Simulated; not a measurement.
# H_Cl in NaCl (Fm-3m), charge +1, part 2 of 2

Aim: the structure, spin and electronic states of H_Cl in NaCl (Fm-3m) with charge +1. The model is a cell of 54 host atoms with 1 Cl taken out and 1 H put in.

Plane-wave PAW DFT, PBEsol and r2SCAN; relaxation and single points of a defect supercell at fixed charge in a uniform background.

So far: The structure; Geometry, PBEsol.

## Step 3: Levels and charges at this geometry

Level of this step: plane-wave PAW DFT, PBEsol; single point of a charged defect supercell on the structure relaxed with PBEsol; PAW set soft_1.

The relaxed structure is kept and the sampling changed to a 2×2×2 shifted mesh. This run also reports how far each state near the gap is spread, and the spin density at the nuclei.

The sampling is now a 2×2×2 shifted mesh.

qp1_M1.point/input.yaml

```yaml
crystal:
  checkpoint: "../qp1_M1.relax.run"
  host: checkpoint
total_charge: 1
basis:
  ecutwfc: 420
  xc_grid: 2
hamiltonian:
  xc: pbesol
  pseudopotentials: { kind: paw, paw: { folder: soft_1 }, xc_functional: pbe }
kpoints:
  mp_grid: { grid: [2, 2, 2], shift: [0.5, 0.5, 0.5] }
magnetization:
  spin_polarized: true
  initial_magnetization: 1
  spin_locking: { lock_magnetization: hard }
scf:
  occupations: { method: fermi_dirac, width: 0.01 }
  max_iter: 60
output:
  forces: true
  eigenvalues: true
  charged_corrections:
    epsilon: 2.56
    static_epsilon: 6.02
    defect_position: [0.5, 0.5, 0.5]
  eigenstates: { localisation: true }
  populations: true
  efg: {}
checkpoint:
  read: "../qp1_M1.relax.run"
  write: "../qp1_M1.point.run"
  compress: false
  write_wavefunctions: false
  write_every: 100000
```

Launch:

```
$ dft run input.yaml --threads 4 --pin off --max-ram 7536MiB --backend cpu --events-out ev --progress --plain --runs-dir out
```

Numbers of over 12 decimals in the logs are rounded to 6 here.

What it wrote:

```text
[...]
crystal.checkpoint: the structure is that of <dir>, a `relax` run, at its step 5: its result, under pbesol at a charge of 1 e; 54 atoms read, 0 with a starting moment; crystal.structure_sha256 for this input is
[...]
Crystal: 54 atoms, lattice volume = 1186.628 Å³
Basis set: ecut = 420 eV, 23289 PW (Γ), exchange–correlation on 160×160×160 points (8 copies of the dense FFT grid, shifted against one another)
Bands: 267, of which v1, the nominal top of the filled ones, is band 213 counted from 1 (212 counted from 0)
Symmetry: 1 space group operations
[...]
k-points: 4 of 8 (time reversal used)
[...]
Starting moments: Σ|m| = 1 μB on 54 of 54 sites; this step starts from the density that it was given
[...]
SCF iter   7: F=-67541.356383 eV  HF=-67541.356383 eV  |F-HF|=1.02e-9  |Δ(HF+E_count)|=   1.06e-7  Δρ=1.26e-7 (↑1.26e-7 ↓1.19e-7)  dr2=1.20e-9  dr2_m=6.76e-12  M=1.000 μB ∫|m|=1.029 μB  ethr=1.01e-11  ⟨swp⟩=4.9  Hψ=6986  notcnv=0
SCF 1 converged in 7 iterations: F = -67541.356383 eV  dr2 = 1.20e-9
[...]
SCF converged after 7 iterations
Stability checked in part: among states of this total moment the steps that led to this state did not find it unstable. No probe was made; neither looks for a lower state of another moment (fixed_total_moment; see scf.lower_state_search)
Magnetization: 1.0000 μB (213.0000 up, 212.0000 down)
Absolute magnetization: 1.0292 μB (∫|ρ↑−ρ↓|, with the PAW one-centre terms)
[...]
Per-site moments (μB) at R_I (Å): [(-1.1802118943824753e-7, 1.130137), (0.00014808, 1.153313), (7.585201452412521e-5, 1.153742), [... 51 left out ...]
Free energy (F): -67541.356383 eV
[...]
Internal energy: -67541.356383 eV  (E = F + TS)
E sigma→0 (E₀):  -67541.356383 eV
Fermi energy:    2.128241 (↑ 3.666700, ↓ 2.125046) eV
[...]
--- Forces (eV/Å), atoms counted from 1 ---
  atom   1  Na    -0.00046184     0.00061151     0.00056975
  atom   2  Cl    -0.00091879    -0.00014131    -0.00068767
  [... 7 atoms left out ...]
  atom  10  Cl     0.00073844    -0.00297278    -0.00296204
  [... 11 atoms left out ...]
  atom  22  Cl    -0.00308536     0.00015633    -0.00294546
  [... 3 atoms left out ...]
  atom  26  Cl    -0.00173680    -0.00330346     0.00087130
  [... 1 atom left out ...]
  atom  28  H      0.00027692    -0.00035365     0.00036856
  atom  29  Na     0.00120881     0.00004534     0.00583941
  [... 3 atoms left out ...]
  atom  33  Na     0.00014202     0.00657404     0.00179117
  [... 1 atom left out ...]
  atom  35  Na    -0.00664769     0.00060865     0.00104602
  [... 9 atoms left out ...]
  atom  45  Na     0.00617964    -0.00173852     0.00009641
  [... 1 atom left out ...]
  atom  47  Na    -0.00114742    -0.00578295    -0.00007313
  [... 3 atoms left out ...]
  atom  51  Na    -0.00131991    -0.00083179    -0.00640445
  [... 3 atoms left out ...]
  max |Σ_I F_I| component: 9.18e-6 eV/Å
--- PAW observables at the nuclei: V_zz in 10²¹ V/m², potentials from the cell's mean, atoms counted from 1 ---
  [... 18 lines on atoms farther from the defect left out ...]
  atom  10  Cl V_zz =    +0.912974   η = 0.9697   by run symmetry: allowed
            electrostatic potential = -1772.395367 V   contact ρ = 24195.858820 e/Å³   contact ρ_s (e/Å³): all electrons +0.006244, valence +0.008731
  [... 22 lines on atoms farther from the defect left out ...]
  atom  22  Cl V_zz =    +0.924835   η = 0.9591   by run symmetry: allowed
[...]
atom  26  Cl V_zz =    +0.911591   η = 0.9721   by run symmetry: allowed
[...]
atom  28  H  V_zz =    -0.000586   η = 0.2495   by run symmetry: allowed
[...]
atom  29  Na V_zz =    +0.535891   η = 0.0068   by run symmetry: allowed
[...]
atom  33  Na V_zz =    +0.539498   η = 0.0034   by run symmetry: allowed
[...]
atom  35  Na V_zz =    +0.538776   η = 0.0016   by run symmetry: allowed
[...]
atom  45  Na V_zz =    +0.536033   η = 0.0070   by run symmetry: allowed
[...]
atom  47  Na V_zz =    +0.535421   η = 0.0081   by run symmetry: allowed
[...]
atom  51  Na V_zz =    +0.540488   η = 0.0016   by run symmetry: allowed
[...]
--- Charged-cell corrections in eV (Makov–Payne, q = +1.000 e, ε = 2.560 of the electrons, 6.020 with the ions) ---
[...]
E_corr1          = +0.767273  (monopole, q²α_M/2εL)
  F Makov-Payne    = n/a  (the rows are of the electrons' constant alone; dft place-levels tells what screens the charge)
[...]
--- Band table (eV; the first three rows and the last of 8) ---
[...]
[... further k-points left out ...]
--- Löwdin populations: 54 sites ---
  site symbol       q [e]    m [muB]
     0     Na      8.3142     0.0000
     1     Cl      7.6422     0.0002
  [... 7 atoms left out ...]
     9     Cl      7.6408     0.0053
  [... 11 atoms left out ...]
    21     Cl      7.6407     0.0057
  [... 3 atoms left out ...]
    25     Cl      7.6409     0.0053
  [... 1 atom left out ...]
    27      H      0.9673     0.9154
    28     Na      8.3089     0.0033
  [... 3 atoms left out ...]
    32     Na      8.3081     0.0032
  [... 1 atom left out ...]
    34     Na      8.3082     0.0032
  [... 9 atoms left out ...]
    44     Na      8.3088     0.0033
  [... 1 atom left out ...]
    46     Na      8.3089     0.0033
  [... 3 atoms left out ...]
    50     Na      8.3081     0.0032
  [... 3 atoms left out ...]
  spilling = 0.002379 (of n_electrons = 425.000000)
```

Wall time 2.6 min (4 threads of Arm Neoverse V2, shared host); peak memory 5.7 GiB.

Under PBEsol at a 2×2×2 shifted mesh the largest force component on this structure is 0.01 eV/Å.

From eigenstates.tsv, first k-point; energies on the run's zero. The participation number counts the atoms that a state is spread over, of 54; bands count from 0.

```tsv
spin	band	energy (eV)	occupation	participation	largest share on	share
down	206	0.835	1.00	22.6	Cl20	0.08
down	207	0.859	1.00	19.1	Cl2	0.10
down	208	0.893	1.00	25.3	Cl4	0.07
down	209	0.893	1.00	25.3	Cl20	0.07
down	210	1.012	1.00	24.6	Cl4	0.07
down	211	1.012	1.00	24.5	Cl20	0.06
down	212	3.232	0.00	1.7	H28	0.77
down	213	6.415	0.00	52.1	H28	0.03
down	214	7.449	0.00	47.6	H28	0.05
down	215	7.788	0.00	27.5	H28	0.10
down	216	7.789	0.00	27.5	H28	0.10
up	207	0.834	1.00	22.6	Cl20	0.08
up	208	0.863	1.00	20.3	Cl2	0.10
up	209	0.891	1.00	25.1	Cl4	0.07
up	210	0.891	1.00	25.1	Cl20	0.07
up	211	1.011	1.00	24.4	Cl4	0.07
up	212	1.011	1.00	24.4	Cl8	0.06
up	213	6.316	0.00	52.8	H28	0.03
up	214	7.333	0.00	29.9	H28	0.12
up	215	7.575	0.00	13.3	H28	0.21
up	216	7.576	0.00	13.3	H28	0.21
up	217	7.906	0.00	33.4	H28	0.12
```

Under PBEsol at the first k-point of a 2×2×2 shifted mesh, the highest filled state is spin down, spread over 25 of 54 atoms, and the lowest empty one, 2.22 eV above it, is spin down, spread over 2 of 54 atoms.

Valence electrons by atom (Löwdin), nearest atoms first, with the excess over far atoms of the same element, which can also hold differences between inequivalent host sites (the log counts sites from 0):

```tsv
atom	distance from the centre (Å)	electrons	excess
H28	0.04	0.967	-
Na33	3.02	8.308	0.000
Na29	3.03	8.309	0.001
Na45	3.03	8.309	0.001
Na35	3.03	8.308	0.000
Na51	3.03	8.308	0.000
Na47	3.04	8.309	0.001
Cl10	3.88	7.641	-0.001
```

The largest moments in the atoms' spheres: H28 0.84, Cl24 0.01, Cl22 0.01, Cl40 0.01, Cl12 0.00, Cl30 0.00 μB.

Contact couplings A = (2/3) μ0 ge μB gN μN ρs / (2S h), for each element's most abundant magnetic isotope:

```tsv
atom	isotope	distance from the centre (Å)	contact spin density (e/Å³)	A (MHz)
H28	1H	0.04	2.05	1354.8
Na29	23Na	3.03	-0.00970	-1.7
Na47	23Na	3.04	-0.00967	-1.7
Na45	23Na	3.03	-0.00963	-1.7
Na35	23Na	3.03	-0.00925	-1.6
Na33	23Na	3.02	-0.00920	-1.6
Na51	23Na	3.03	-0.00917	-1.6
Cl24	35Cl	3.89	0.00706	0.5
Cl22	35Cl	3.88	0.00699	0.5
Cl40	35Cl	3.89	0.00698	0.5
```

## Step 4: Single point on the relaxed structure, r2SCAN

r2SCAN on the same structure is run to see how far the result rests on the functional, though not on the errors that semilocal functionals share; the sampling changes too, to one point at (¼, ¼, ¼), so differences hold both changes.

The sampling is now one point at (¼, ¼, ¼).

qp1_M1.r2scan/input.yaml

```yaml
crystal:
  checkpoint: "../qp1_M1.relax.run"
  host: checkpoint
total_charge: 1
basis:
  ecutwfc: 500
  xc_grid: 2
hamiltonian:
  xc: r2scan
  pseudopotentials: { kind: paw, paw: { folder: soft_1 } }
kpoints:
  mp_grid: { grid: [1, 1, 1], shift: [0.25, 0.25, 0.25] }
magnetization:
  spin_polarized: true
  initial_magnetization: 1
  spin_locking: { lock_magnetization: hard }
scf:
  occupations: { method: fermi_dirac, width: 0.01 }
  max_iter: 60
output:
  forces: true
  eigenvalues: true
  charged_corrections:
    epsilon: 2.56
    static_epsilon: 6.02
    defect_position: [0.5, 0.5, 0.5]
checkpoint:
  write: "../qp1_M1.r2scan.run"
  compress: false
  write_wavefunctions: false
  write_every: 100000
```

What it wrote:

```text
[...]
Warning: This run holds its total moment fixed (magnetization.spin_locking.lock_magnetization: hard) and mixes its density by anderson or broyden (scf.mixing.algorithm, typed or taken by auto). [...]
[...]
Crystal: 54 atoms, lattice volume = 1186.628 Å³
Basis set: ecut = 500 eV, 30155 PW (Γ), exchange–correlation on 180×180×180 points (8 copies of the dense FFT grid, shifted against one another)
Bands: 267, of which v1, the nominal top of the filled ones, is band 213 counted from 1 (212 counted from 0)
Symmetry: 1 space group operations
[...]
k-points: 1
[...]
Starting moments: Σ|m| = 1 μB on 1 of 54 sites
[...]
atom   2  Cl     0.00078147     0.00257498     0.00112551
  [... 7 atoms left out ...]
  atom  10  Cl     0.00027161    -0.00969696    -0.00942789
  [... 11 atoms left out ...]
  atom  22  Cl    -0.00944562    -0.00007470    -0.00942064
  [... 3 atoms left out ...]
  atom  26  Cl    -0.00792174    -0.01014063     0.00047778
  [... 1 atom left out ...]
  atom  28  H      0.00023302    -0.00025061     0.00031378
  atom  29  Na     0.00111341    -0.00055286     0.01819471
  [... 3 atoms left out ...]
  atom  33  Na    -0.00005863     0.01700571     0.00162711
  [... 1 atom left out ...]
  atom  35  Na    -0.01977309     0.00028451     0.00107362
  [... 9 atoms left out ...]
  atom  45  Na     0.01866995    -0.00251473    -0.00028633
  [... 1 atom left out ...]
  atom  47  Na    -0.00143728    -0.01954838    -0.00021858
  [... 3 atoms left out ...]
  atom  51  Na    -0.00154524    -0.00130252    -0.01956795
  [... 3 atoms left out ...]
  max |Σ_I F_I| component: 1.76e-2 eV/Å
[...]
E_corr1          = +0.767273  (monopole, q²α_M/2εL)
[...]
--- Band table (eV) ---
[...]
[key lines of the parts left out:]
SCF converged after 14 iterations
Magnetization: 1.0000 μB (213.0000 up, 212.0000 down)
Free energy (F): -68491.423286 eV
Fermi energy:    1.652933 (↑ 3.775489, ↓ 1.649786) eV
```

Run time: 89 s. Hardware: 4 threads; peak memory 4.5 GiB; 5.9 min of CPU time.

Under r2SCAN at one point at (¼, ¼, ¼) the largest force component on this structure is 0.02 eV/Å. Filled and empty levels lie 1.99 eV apart, against 2.29 eV under PBEsol at the same k-points.

The largest moments in the atoms' spheres: H28 0.85, Cl22 0.01, Cl30 0.01, Cl10 0.01, Cl46 0.01, Cl26 0.01 μB.

From the caveats of place-levels on the PBEsol run of this state at a 2×2×2 shifted mesh, each cut to its opening words:

- charge +1 (1 μB): its alignment with the host at atomic sites is doubtful: the cell is too small to show whether the defect's potential has decayed: take a larger one

## Step 5: What came out

| Quantity | Value |
| --- | --- |
| charge | +1 |
| total moment | 1.00 μB, locked in the input |
| energy gained in the first finished relaxation of this state as set up | 0.72 eV, from the randomly displaced start |
| largest displacement from the ideal sites (PBEsol) | 0.23 Å |
| neighbours of H28 (PBEsol) | Na 3.01, Na 3.01, Na 3.01, Na 3.05, Na 3.05, Na 3.06 Å |
| correction by place-levels, image charge and alignment (PBEsol) | 0.17 eV |
| move of H28 off its site | 0.04 Å |
| highest filled state at the first k-point | spin down, spread over 25 of 54 atoms |
| lowest empty state at the first k-point | 2.22 eV above it, spin down, spread over 2 of 54 atoms |
| largest moment in an atom's sphere | 0.84 μB on H28 |
| largest contact hyperfine coupling | 1355 MHz (1H, H28) |
| largest moment in an atom's sphere | 0.85 μB on H28 |

In words: At charge +1 the cell relaxes by 0.72 eV from its start (a figure that depends in part on that start) in its first finished relaxation; after the last one (PBEsol) atoms stand up to 0.23 Å from the ideal sites; at the first k-point the highest filled state is spread over 25 of 54 atoms and the lowest empty one lies 2.22 eV above it. place-levels (PBEsol) holds charge +1 at 1 μB, and puts (+1/0) at 0.93 eV above the valence top, with a gap of 5.01 eV. The energy fell by 0.720 eV from the randomly displaced start; against the sites as typed, Na29 ends farthest off, by 0.23 Å, once the mean shift is taken out. Against a neutral run at the same places, place-levels reads the difference in charge as narrow (0.00 Å where it is widest against the cell, wide from 1.68 Å); the carrier so read can be that of either run. What this leaves open: PBEsol makes the gap too small and tends to spread out bound carriers.

[Logs are printed without paths, hosts, clocks, repeated set-up lines and the standing remarks that a program may print on its own settings, such as how far it seeks lower states.]

[Hosts, paths, dates, database ids (printed as entryN), source tags and the programs' standing remarks are cut or masked in the printed files.]

[A defect's name tells the site on which it was built; relaxed atoms can leave that site.]

[For some hosts the program warned that the k-mesh of the response run may be too coarse for force constants and the static dielectric constant; such warnings are not shown here.]
